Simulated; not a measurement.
# InAs (F-43m): thermal expansion under pressure, part 2 of 3

Aim: how pressure changes the thermal expansion of InAs.

DFT RPBE, scalar-relativistic, plane waves, PAW.

So far. Step 2 (A first coarse run): The start is under 6.1 GPa at this level and looks like a metal on this mesh. Step 5 (Tight relaxation): The residual pressure is 0.0029 GPa, small enough for phonons.

The database entry behind the starting cell differs from later determinations by our own check (about 0.4 % short), so it need not match the best structure at ambient conditions.

## Step 6: A faulty attempt

This input was changed on purpose, to see how the program answers.

Input file input.yaml:

```yaml
crystal:
  lattice:
    - [0.0, 3.1273234887, 3.1273234887]
    - [3.1273234887, 0.0, 3.1273234887]
    - [3.1273234887, 3.1273234887, 0.0]
  atoms:
    - { symbol: In, position: [0.0, 0.0, 0.0] }
    - { symbol: As, position: [0.25, 0.25, 0.25] }
kpoints:
  mp_grid: { grid: [12, 12, 12] }
hamiltonian:
  xc: rpbe
scf:
  occupations: { method: methfessel_paxton, width: 0.2 }
  lower_state_search: "off"
  max_iter: 50
output:
  eigenvalues: true
phonons:
  method: dfpt
  thermal_expansion: {}
```

Command:

```bash
dft run input.yaml --threads 8 --pin off --max-ram 16384MiB --backend cpu --events-out ev --progress --plain --runs-dir out
```

Numbers of over 12 decimals in the logs are rounded to 6 here.

The log of the run:

```text
Error: invalid value for `phonons.thermal_expansion`: set with method: dfpt but no qmesh, whose force constants give each cell's vibrations; set qmesh ([6, 6, 6], say) or remove thermal_expansion
```

It took 0.03 s on 8 threads of Arm Neoverse V1, shared host; peak memory 0.031 GiB.

The input was rejected at the start.

The program's message: “Error: invalid value for `phonons.thermal_expansion`: set with method: dfpt but no qmesh, whose force constants give each cell's vibrations; set qmesh ([6, 6, 6], say) or remove thermal_expansion”

The fault put into the input: thermal expansion with neither a supercell nor a q mesh.

## Step 7: Relaxation under pressure, pressure 2 GPa

The study at pressure needs a start near its own equilibrium, so the cell is first relaxed to that pressure.

input.yaml, the sections that differ from step 6:

```yaml
scf:
  occupations: { method: methfessel_paxton, width: 0.2 }
  lower_state_search: "off"
output:
  forces: true
  stress: true
  eigenvalues: true
relax:
  adjacent_minimum: "off"
  f_tol: 0.001
  max_steps: 60
  cell: { stress_tol: 0.05, p_target: 2.0 }
# crystal, kpoints, hamiltonian: as in step 6
# phonons: removed
```

The log of the run:

```text
[...]
Crystal: 2 atoms, lattice volume = 61.171 Å³
Basis set: ecut = 420 eV, 1243 PW (Γ), exchange–correlation on 60×60×60 points (8 copies of the dense FFT grid, shifted against one another)
Bands: 18, of which v1, the nominal top of the filled ones, is band 14 counted from 1 (13 counted from 0)
Symmetry: 24 space group operations
[...]
k-points: 72 of 1728 (time reversal used)
[...]
k-point 71: bands = [... 10 lower, -2.4667, 1.7704, 4.5120, 4.6068, 11.1809, 11.5604, 12.1123, 13.3635]
--- Relaxed structure (4 steps of the walk, 4 accepted, 1 SCFs on fresh bases) ---
[...]
cell:  # Å, volume = 58.6918 Å³
    - [0, 3.084484, 3.084484]
    - [3.084484, 0, 3.084484]
    - [3.084484, 3.084484, 0]
  atoms:
    - { symbol: In, position: [0, 0, 0] }
    - { symbol: As, position: [0.25, 0.25, 0.25] }
[key lines of the parts left out:]
SCF converged after 6 iterations
Free energy (F): -10468.782193 eV
Fermi energy:    7.229289 eV
P = ⅓ Tr σ = 1.9960 GPa (19.960 kbar)
```

Wall time 6.8 s (8 threads); peak memory 0.53 GiB; 48 s of CPU time.

Relaxation path:

| step | energy less that of the first step (eV) | largest force component (eV/Å) | pressure (GPa) | volume (Å³) |
| --- | --- | --- | --- | --- |
| 1 | 0.0000 | 0.0000 | 0.00 | 61.17 |
| 2 | 0.0357 | 0.0000 | 3.28 | 57.37 |
| 3 | 0.0131 | 0.0000 | 1.91 | 58.79 |
| 4 | 0.0143 | 0.0000 | 2.00 | 58.69 |
| 5* | 0.0149 | 0.0000 | 2.00 | 58.69 |

Relaxation steps marked * repeat the geometry before them on a plane-wave basis chosen anew for their cell, so energy and pressure can jump there.

The run keeps the 24 symmetry operations that it works with, so distortions that break them were not tested.

| conventional cell, symmetrised | before | after | change |
| --- | --- | --- | --- |
| a (Å) | 6.255 | 6.169 | -1.4 % |
| b (Å) | 6.255 | 6.169 | -1.4 % |
| c (Å) | 6.255 | 6.169 | -1.4 % |
| volume (Å³/atom) | 30.59 | 29.35 | -4.1 % |

Final coordinates:

```xyz
2
Lattice="0.0000 3.0845 3.0845 3.0845 0.0000 3.0845 3.0845 3.0845 0.0000" Properties=species:S:1:pos:R:3 pbc="T T T"
In    0.0000    0.0000    0.0000
As    1.5422    1.5422    1.5422
```

Numbers from this step:

```yaml
pressure: 1.996 GPa
volume_per_atom: 29.35 Å³/atom
```

The cell shrank by 4.1 % in volume.

## Step 8: The quasi-harmonic study, pressure 2 GPa

Thermal expansion follows from how the free energy of the vibrations (and of the electrons in a metal) changes with strain, so the program makes strained cells, their phonons and a fit in one run.

input.yaml, the sections that differ from step 7:

```yaml
crystal:
  lattice:
    - [0.0, 3.0844838027, 3.0844838027]
    - [3.0844838027, 0.0, 3.0844838027]
    - [3.0844838027, 3.0844838027, 0.0]
  atoms:
    - { symbol: In, position: [0.0, 0.0, 0.0] }
    - { symbol: As, position: [0.25, 0.25, 0.25] }
output:
  eigenvalues: true
phonons:
  method: dfpt
  qmesh: [4, 4, 4]
  temperatures: { t_max: 800.0, t_step: 50 }
  thermal_expansion: { pressure: 2.0 }
# kpoints, hamiltonian, scf: as in step 7
# relax: removed
```

The log of the run:

```text
Warning: phonons: the dynamical matrix that this run interpolates holds no multipole term above the dipole-dipole one, and a site of this crystal is no centre of inversion, so its interpolated transverse optical and acoustic branches and sound speeds can stay off near Gamma, and the density of states and the thermodynamics with them. What a run solves at a wave vector of phonons.qpoints, Gamma apart, where the deck admits one, is free of this, and under fd what a larger phonons.supercell samples
[...]
Crystal: 2 atoms, lattice volume = 58.692 Å³
Basis set: ecut = 487.2 eV, 1459 PW (Γ), exchange–correlation on 64×64×64 points (8 copies of the dense FFT grid, shifted against one another)
Bands: 18, of which v1, the nominal top of the filled ones, is band 14 counted from 1 (13 counted from 0)
Symmetry: 24 space group operations
[...]
k-points: 72 of 1728 (time reversal used)
[...]
SCF iter   1: F=—  HF=-10468.787078 eV  |F-HF|=—  |Δ(HF+E_count)|=         —  Δρ=3.09e-3  dr2=6.16e-3  ethr=1.77e-3  ⟨swp⟩=5.1  Hψ=6153  notcnv=0
[...]
SCF iter   9: F=-10468.784367 eV  HF=-10468.784367 eV  |F-HF|=5.46e-12  |Δ(HF+E_count)|=  1.42e-10  S|Δr|=    0.00e0  Δρ=7.61e-8  dr2=2.01e-12  ethr=1.00e-12  ⟨swp⟩=4.8  Hψ=6488  notcnv=0
SCF 1 converged in 9 iterations: F = -10468.784367 eV  dr2 = 2.01e-12
[...]
relax step   1: F+E_penalty+E_count = -10468.78436689 eV  Δ(F+E_penalty+E_count) = +0.000e0 eV  max|allowed force component| = 1.122e-16 eV/Å  Δτ_max = 0.0000 Å  (9 SCF iters, accepted)
SCF converged after 9 iterations
[...]
Free energy (F): -10468.784367 eV
[...]
Internal energy: -10468.784900 eV  (E = F + TS)
E sigma→0 (E₀):  -10468.784500 eV
Entropy (-TS):   0.000533 eV (0.266 meV/atom)
Fermi energy:    7.228993 eV
[...]
--- Stress (GPa, compression-positive) ---
        1.994349       0.000000      -0.000000
        0.000000       1.994349       0.000000
       -0.000000       0.000000       1.994349
  P = ⅓ Tr σ = 1.9943 GPa (19.943 kbar)
--- Band table (eV; the first three rows and the last of 72) ---
  k-point 0: bands = [... 10 lower, -4.2658, 6.8103, 7.1842, 7.1842, 7.1842, 11.1167, 11.1167, 11.1167]
  k-point 1: bands = [... 10 lower, -4.2011, 5.8857, 7.1030, 7.1030, 7.8922, 11.1450, 11.2405, 11.2405]
  k-point 2: bands = [... 10 lower, -4.0146, 4.7407, 6.9037, 6.9037, 8.3354, 11.4799, 11.5278, 11.5278]
  k-point 71: bands = [... 10 lower, -2.4669, 1.7702, 4.5119, 4.6066, 11.1806, 11.5600, 12.1120, 13.3632]
── thermal expansion: 3 new cells, 3 in all ──
thermal expansion: relaxation of cell 2
thermal expansion: relaxation of cell 3
── thermal expansion: 2 new cells, 5 in all ──
thermal expansion: relaxation of cell 4
thermal expansion: electrons of cell 4
thermal expansion: phonons of cell 4
WARN: thermal expansion, phonons of cell 4: a fill by count may have filled part of one level: at k-index 0 the highest filled band, 7.182361 eV, and the lowest empty band, 7.182361 eV, stand 1.776e-15 eV apart, within the solve's uncertainty, 3.162e-6 eV. If they are one level, whatever splits it, however little, can move the result. A smearing (`scf.occupations.method` with a `width`) well over the split that the r [...]
thermal expansion, phonons of cell 4: phonons: the run's symmetry doesn't show that the Born effective charges vanish, and it interpolates frequencies without the dipole-dipole term. In a polar insulator or semiconductor they then lack LO-TO splitting, and the branches near Gamma, sound speeds, density of states, thermodynamics and thermal conductivity can be off. Where the input admits it, phonons.dielectric: true o [...]
thermal expansion: relaxation of cell 5
thermal expansion: electrons of cell 1
thermal expansion: electrons of cell 2
thermal expansion: electrons of cell 3
thermal expansion: electrons of cell 5
thermal expansion: phonons of cell 5
── thermal expansion: 5 new cells, 10 in all ──
thermal expansion: relaxation of cell 6
thermal expansion: relaxation of cell 7
thermal expansion: relaxation of cell 8
thermal expansion: relaxation of cell 9
thermal expansion: relaxation of cell 10
thermal expansion: electrons of cell 6
thermal expansion: electrons of cell 7
thermal expansion: electrons of cell 8
thermal expansion: electrons of cell 9
thermal expansion: electrons of cell 10
thermal expansion: phonons of cell 6
thermal expansion: phonons of cell 7
WARN: thermal expansion: phonon_interpolation_lacks_dipole_term in the phonons of 4 cells: 4, 5, 6, 7
WARN: thermal expansion: unresolved_pair_at_count in the phonons of 1 cell: 4
--- Relaxed structure (1 steps of the walk, 1 accepted, 0 SCFs on fresh bases) ---
  F+E_penalty+E_count = -10468.78436689 eV   max|allowed force component| = 1.122e-16 eV/Å
  atoms:
    - { symbol: In, position: [0.0, 0.0, 0.0] }
    - { symbol: As, position: [0.25, 0.25, 0.25] }
--- Thermal expansion: 10 cells in 3 rounds, 2 GPa ---
  no lower state was looked for at cell 4: scf.lower_state_search: off
  without vibrations: a 4.36205, b 4.36205, c 4.36205 Å, V 58.6889 Å³, B 53.01 GPa
  at 0 K: a 4.36644, b 4.36644, c 4.36644 Å, V 58.8663 Å³, B 52.44 GPa
  zero-point expansion: a +0.101, b +0.101, c +0.101, V +0.302 %
      T/K        a/Å        b/Å        c/Å       V/Å³ | expansion of a, b, c, V (1e-6/K)   | that of V in the mean from 25 °C | C_P, C_V (J/mol K of the cell) | B_T, B_S (GPa)
     0.00    4.36644    4.36644    4.36644    58.8663 |    0.00    0.00    0.00    0.00 |    9.68 |     0.000     0.000 |    52.44    52.44
   100.00    4.36654    4.36654    4.36654    58.8703 |    2.58    2.58    2.58    7.74 |   14.23 |    35.239    35.228 |    52.04    52.06
   200.00    4.36832    4.36832    4.36832    58.9424 |    5.01    5.01    5.01   15.04 |   16.28 |    45.304    45.222 |    51.25    51.34
   298.15    4.37065    4.37065    4.37065    59.0367 |    5.74    5.74    5.74   17.23 |       - |    47.848    47.689 |    50.44    50.60
   350.00    4.37197    4.37197    4.37197    59.0905 |    5.97    5.97    5.97   17.90 |   17.59 |    48.478    48.279 |    50.01    50.21
   450.00    4.37466    4.37466    4.37466    59.1994 |    6.28    6.28    6.28   18.85 |   18.15 |    49.194    48.913 |    49.17    49.45
   550.00    4.37746    4.37746    4.37746    59.3134 |    6.54    6.54    6.54   19.62 |   18.61 |    49.614    49.249 |    48.34    48.70
   650.00    4.38038    4.38038    4.38038    59.4320 |    6.77    6.77    6.77   20.31 |   19.03 |    49.907    49.451 |    47.51    47.95
   750.00    4.38339    4.38339    4.38339    59.5548 |    6.99    6.99    6.99   20.97 |   19.42 |    50.138    49.585 |    46.69    47.21
   800.00    4.38494    4.38494    4.38494    59.6178 |    7.10    7.10    7.10   21.30 |   19.61 |    50.241    49.638 |    46.28    46.84
  the static fit leaves 0.001 meV an atom of the energies and, of the stresses, 0.000 GPa of each cell's largest along a strain (root mean squares over the cells), whose Pulay part it has at -0.013 GPa
  vibrations' free energy: its fit passes through its cells
  the electrons' free energy at temperature is in it; its fit leaves 0.0001 meV an atom at the most
  free energies summed between the sampled wave vectors
  estimated error of the fitted expansion in any direction: up to 0.050e-6/K, at 800 K, with few degrees of freedom (an estimate, not a bound: it was exceeded on models of known expansion)
  by sums over the sampled wave vectors an expansion of the volume parts by up to 0.97e-6/K
  by a static energy of one degree less an expansion of the volume parts by up to 0.01e-6/K
  band gaps on the cells' k-points are 0.000 to 0.000 eV
  phonon_interpolation_lacks_dipole_term in the phonons of 4 cells: 4, 5, 6, 7
  unresolved_pair_at_count in the phonons of 1 cell: 4
```

It took 34 min on 8 threads; peak memory 4.9 GiB; 4.3 h of CPU time.

This step gave:

```
pressure                                         : 1.994 GPa
volume expansion coefficient at 298 K            : 17.23 1e-6/K
C_P at 298 K                                     : 23.92 J/mol-atom/K
entropy at 298 K                                 : 39.90 J/mol-atom/K
isothermal bulk modulus at 298 K                 : 50.44 GPa
Grüneisen parameter at 298 K                     : 0.6480
volume at 298 K                                  : 29.52 Å³/atom
principal linear expansion coefficients at 298 K : 5.745, 5.745, 5.745 1e-6/K
```

Strained cells of the study; zero-point energy where phonons were solved; the pressures are stresses at a fixed cutoff and can carry an offset from the finite basis. Expansion cells, by row:

| cell | \|a\| (Å) | \|b\| (Å) | \|c\| (Å) | V (Å³/atom) | E - E_lowest (meV/atom) | pressure, compression positive (GPa) | gap (eV) | zero-point energy (meV/atom) |
| --- | --- | --- | --- | --- | --- | --- | --- | --- |
| 1 | 4.362 | 4.362 | 4.362 | 29.35 | 7.007 | 1.981 | 1.78e-15 | - |
| 2 | 4.397 | 4.397 | 4.397 | 30.06 | 0.887 | 0.783 | 1.78e-15 | - |
| 3 | 4.327 | 4.327 | 4.327 | 28.65 | 18.47 | 3.319 | 1.78e-15 | - |
| 4 | 4.362 | 4.362 | 4.362 | 29.35 | 6.953 | 1.973 | 4.44e-15 | 25.83 |
| 5 | 4.384 | 4.384 | 4.384 | 29.79 | 2.541 | 1.208 | 3.55e-15 | 25.39 |
| 6 | 4.372 | 4.372 | 4.372 | 29.56 | 4.638 | 1.61 | 3.55e-15 | 25.62 |
| 7 | 4.393 | 4.393 | 4.393 | 29.97 | 1.342 | 0.916 | 5.33e-15 | 25.22 |
| 8 | 4.319 | 4.319 | 4.319 | 28.48 | 22.14 | 3.671 | 4.44e-15 | - |
| 9 | 4.341 | 4.341 | 4.341 | 28.91 | 13.46 | 2.793 | 3.55e-15 | - |
| 10 | 4.408 | 4.408 | 4.408 | 30.29 | 0 | 0.426 | 3.55e-15 | - |

Quasi-harmonic; a, b, c are the run's own cell vectors. Expansion, by row:

| T (K) | a (Å) | b (Å) | c (Å) | alpha (deg) | beta (deg) | gamma (deg) | cell volume (Å³/cell) | alpha_a (1e-6/K) | alpha_b (1e-6/K) | alpha_c (1e-6/K) | alpha_V (1e-6/K) | C_P (J/mol-atom/K) | C_V (J/mol-atom/K) | S (J/mol-atom/K) | B_T (GPa) | B_S (GPa) | Grueneisen | extrapolation | fit error (1e-6/K) |
| --- | --- | --- | --- | --- | --- | --- | --- | --- | --- | --- | --- | --- | --- | --- | --- | --- | --- | --- | --- |
| 0 | 4.366 | 4.366 | 4.366 | 60 | 60 | 60 | 58.87 | 0 | 0 | 0 | 0 | 0 | 0 | 0 | 52.44 | 52.44 | - | 0 | 0 |
| 50 | 4.366 | 4.366 | 4.366 | 60 | 60 | 60 | 58.86 | -0.51 | -0.51 | -0.51 | -1.54 | 9.843 | 9.843 | 6.862 | 52.35 | 52.35 | -0.145 | 0 | 0 |
| 100 | 4.367 | 4.367 | 4.367 | 60 | 60 | 60 | 58.87 | 2.58 | 2.58 | 2.58 | 7.74 | 17.62 | 17.61 | 16.37 | 52.04 | 52.06 | 0.406 | 0 | 0 |
| 150 | 4.367 | 4.367 | 4.367 | 60 | 60 | 60 | 58.9 | 4.22 | 4.22 | 4.22 | 12.65 | 21.08 | 21.06 | 24.27 | 51.65 | 51.71 | 0.55 | 0 | 0.01 |
| 200 | 4.368 | 4.368 | 4.368 | 60 | 60 | 60 | 58.94 | 5.01 | 5.01 | 5.01 | 15.04 | 22.65 | 22.61 | 30.57 | 51.25 | 51.34 | 0.605 | 0 | 0.01 |
| 250 | 4.369 | 4.369 | 4.369 | 60 | 60 | 60 | 58.99 | 5.46 | 5.46 | 5.46 | 16.38 | 23.46 | 23.4 | 35.72 | 50.84 | 50.97 | 0.632 | 0 | 0.01 |
| 298.1 | 4.371 | 4.371 | 4.371 | 60 | 60 | 60 | 59.04 | 5.74 | 5.74 | 5.74 | 17.23 | 23.92 | 23.84 | 39.9 | 50.44 | 50.6 | 0.648 | 0 | 0.02 |
| 300 | 4.371 | 4.371 | 4.371 | 60 | 60 | 60 | 59.04 | 5.75 | 5.75 | 5.75 | 17.26 | 23.94 | 23.86 | 40.05 | 50.42 | 50.59 | 0.649 | 0 | 0.02 |
| 350 | 4.372 | 4.372 | 4.372 | 60 | 60 | 60 | 59.09 | 5.97 | 5.97 | 5.97 | 17.9 | 24.24 | 24.14 | 43.76 | 50.01 | 50.21 | 0.66 | 0 | 0.02 |
| 400 | 4.373 | 4.373 | 4.373 | 60 | 60 | 60 | 59.14 | 6.14 | 6.14 | 6.14 | 18.41 | 24.45 | 24.33 | 47.01 | 49.59 | 49.83 | 0.668 | 0 | 0.02 |
| 450 | 4.375 | 4.375 | 4.375 | 60 | 60 | 60 | 59.2 | 6.28 | 6.28 | 6.28 | 18.85 | 24.6 | 24.46 | 49.9 | 49.17 | 49.45 | 0.676 | 0 | 0.02 |
| 500 | 4.376 | 4.376 | 4.376 | 60 | 60 | 60 | 59.26 | 6.42 | 6.42 | 6.42 | 19.25 | 24.71 | 24.55 | 52.5 | 48.76 | 49.08 | 0.682 | 0 | 0.02 |
| 550 | 4.377 | 4.377 | 4.377 | 60 | 60 | 60 | 59.31 | 6.54 | 6.54 | 6.54 | 19.62 | 24.81 | 24.62 | 54.86 | 48.34 | 48.7 | 0.688 | 0 | 0.01 |
| 600 | 4.379 | 4.379 | 4.379 | 60 | 60 | 60 | 59.37 | 6.66 | 6.66 | 6.66 | 19.97 | 24.89 | 24.68 | 57.02 | 47.92 | 48.32 | 0.693 | 0 | 0.01 |
| 650 | 4.38 | 4.38 | 4.38 | 60 | 60 | 60 | 59.43 | 6.77 | 6.77 | 6.77 | 20.31 | 24.95 | 24.73 | 59.02 | 47.51 | 47.95 | 0.698 | 0 | 0.02 |
| 700 | 4.382 | 4.382 | 4.382 | 60 | 60 | 60 | 59.49 | 6.88 | 6.88 | 6.88 | 20.64 | 25.01 | 24.76 | 60.87 | 47.1 | 47.58 | 0.703 | 0 | 0.02 |
| 750 | 4.383 | 4.383 | 4.383 | 60 | 60 | 60 | 59.55 | 6.99 | 6.99 | 6.99 | 20.97 | 25.07 | 24.79 | 62.59 | 46.69 | 47.21 | 0.708 | 0 | 0.04 |
| 800 | 4.385 | 4.385 | 4.385 | 60 | 60 | 60 | 59.62 | 7.1 | 7.1 | 7.1 | 21.3 | 25.12 | 24.82 | 64.21 | 46.28 | 46.84 | 0.713 | 0 | 0.05 |

Expansion coefficient against temperature; values in 1e-6/K:

| temperature (K) | volume | principal 1 |
| --- | --- | --- |
| 0 | 0 | 0 |
| 50 | -1.54 | -0.51 |
| 100 | 7.74 | 2.58 |
| 150 | 12.7 | 4.22 |
| 200 | 15.0 | 5.01 |
| 250 | 16.4 | 5.46 |
| 298 | 17.2 | 5.74 |
| 300 | 17.3 | 5.75 |
| 350 | 17.9 | 5.97 |
| 400 | 18.4 | 6.14 |
| 450 | 18.9 | 6.28 |
| 500 | 19.2 | 6.42 |
| 550 | 19.6 | 6.54 |
| 600 | 20.0 | 6.66 |
| 650 | 20.3 | 6.77 |
| 700 | 20.6 | 6.88 |
| 750 | 21.0 | 6.99 |
| 800 | 21.3 | 7.1 |

At 298 K the volume expansion is 17.2 × 10⁻⁶/K and B_T is 50.4 GPa. The program raised the cutoff to 487.2 eV by itself: with no cutoff typed, the study takes about 1.16 times the default for its relaxations and scales it with the volume for the phonons.

## Step 9: Relaxation under pressure, pressure 10 GPa

The study at pressure needs a start near its own equilibrium, so the cell is first relaxed to that pressure.

input.yaml, the sections that differ from step 8:

```yaml
crystal:
  lattice:
    - [0.0, 3.1273234887, 3.1273234887]
    - [3.1273234887, 0.0, 3.1273234887]
    - [3.1273234887, 3.1273234887, 0.0]
  atoms:
    - { symbol: In, position: [0.0, 0.0, 0.0] }
    - { symbol: As, position: [0.25, 0.25, 0.25] }
output:
  forces: true
  stress: true
  eigenvalues: true
relax:
  adjacent_minimum: "off"
  f_tol: 0.001
  max_steps: 60
  cell: { stress_tol: 0.05, p_target: 10.0 }
# kpoints, hamiltonian, scf: as in step 8
# phonons: removed
```

The log of the run:

```text
[...]
Crystal: 2 atoms, lattice volume = 61.171 Å³
Basis set: ecut = 420 eV, 1243 PW (Γ), exchange–correlation on 60×60×60 points (8 copies of the dense FFT grid, shifted against one another)
Bands: 18, of which v1, the nominal top of the filled ones, is band 14 counted from 1 (13 counted from 0)
Symmetry: 24 space group operations
[...]
k-points: 72 of 1728 (time reversal used)
[...]
k-point 71: bands = [... 10 lower, -1.1576, 2.8510, 5.5721, 5.6470, 13.1280, 13.2280, 13.9708, 14.9518]
--- Relaxed structure (4 steps of the walk, 4 accepted, 1 SCFs on fresh bases) ---
[...]
cell:  # Å, volume = 52.2715 Å³
    - [0, 2.967642, 2.967642]
    - [2.967642, 0, 2.967642]
    - [2.967642, 2.967642, 0]
  atoms:
    - { symbol: In, position: [0, 0, 0] }
    - { symbol: As, position: [0.25, 0.25, 0.25] }
[key lines of the parts left out:]
SCF converged after 6 iterations
Free energy (F): -10468.558325 eV
Fermi energy:    8.799538 eV
P = ⅓ Tr σ = 9.9843 GPa (99.843 kbar)
```

Elapsed: 6.6 s, on 8 threads; peak memory 0.52 GiB.

Relaxation path:

| step | energy less that of the first step (eV) | largest force component (eV/Å) | pressure (GPa) | volume (Å³) |
| --- | --- | --- | --- | --- |
| 1 | 0.0000 | 0.0000 | 0.00 | 61.17 |
| 2 | 0.2139 | 0.0000 | 9.37 | 52.65 |
| 3 | 0.2435 | 0.0000 | 10.17 | 52.17 |
| 4 | 0.2369 | 0.0000 | 10.00 | 52.27 |
| 5* | 0.2387 | 0.0000 | 9.98 | 52.27 |

Relaxation steps marked * repeat the geometry before them on a plane-wave basis chosen anew for their cell, so energy and pressure can jump there.

Forces are held to the 24 operations that the run works with; a distortion that breaks them can't arise in this run.

| conventional cell, symmetrised | before | after | change |
| --- | --- | --- | --- |
| a (Å) | 6.255 | 5.935 | -5.1 % |
| b (Å) | 6.255 | 5.935 | -5.1 % |
| c (Å) | 6.255 | 5.935 | -5.1 % |
| volume (Å³/atom) | 30.59 | 26.14 | -14.5 % |

The relaxed structure:

```
In As
1.0
     0.00000    2.96764    2.96764
     2.96764    0.00000    2.96764
     2.96764    2.96764    0.00000
In As
1 1
Cartesian
  0.0000 0.0000 0.0000
  1.4838 1.4838 1.4838
```

This step gave:

| Item | Value |
| --- | --- |
| pressure | 9.984 GPa |
| volume per atom | 26.14 Å³/atom |
| gap on the k-mesh | 0.2192 eV |

(Part 2 of 3 ends here.)

[Logs are printed without paths, hosts, clocks, repeated set-up lines and the standing remarks that a program may print on its own settings, such as how far it seeks lower states.]

[Hosts, paths, dates, database ids (printed as entryN), source tags and the programs' standing remarks are cut or masked in the printed files.]

[A step with changed settings may run another functional than the one named; its input shows which.]

[Pressures of single members of a volume series are the stress at the run's cutoff; with an incomplete basis they can lie off −dE/dV of the same runs, and they are not shown converged.]
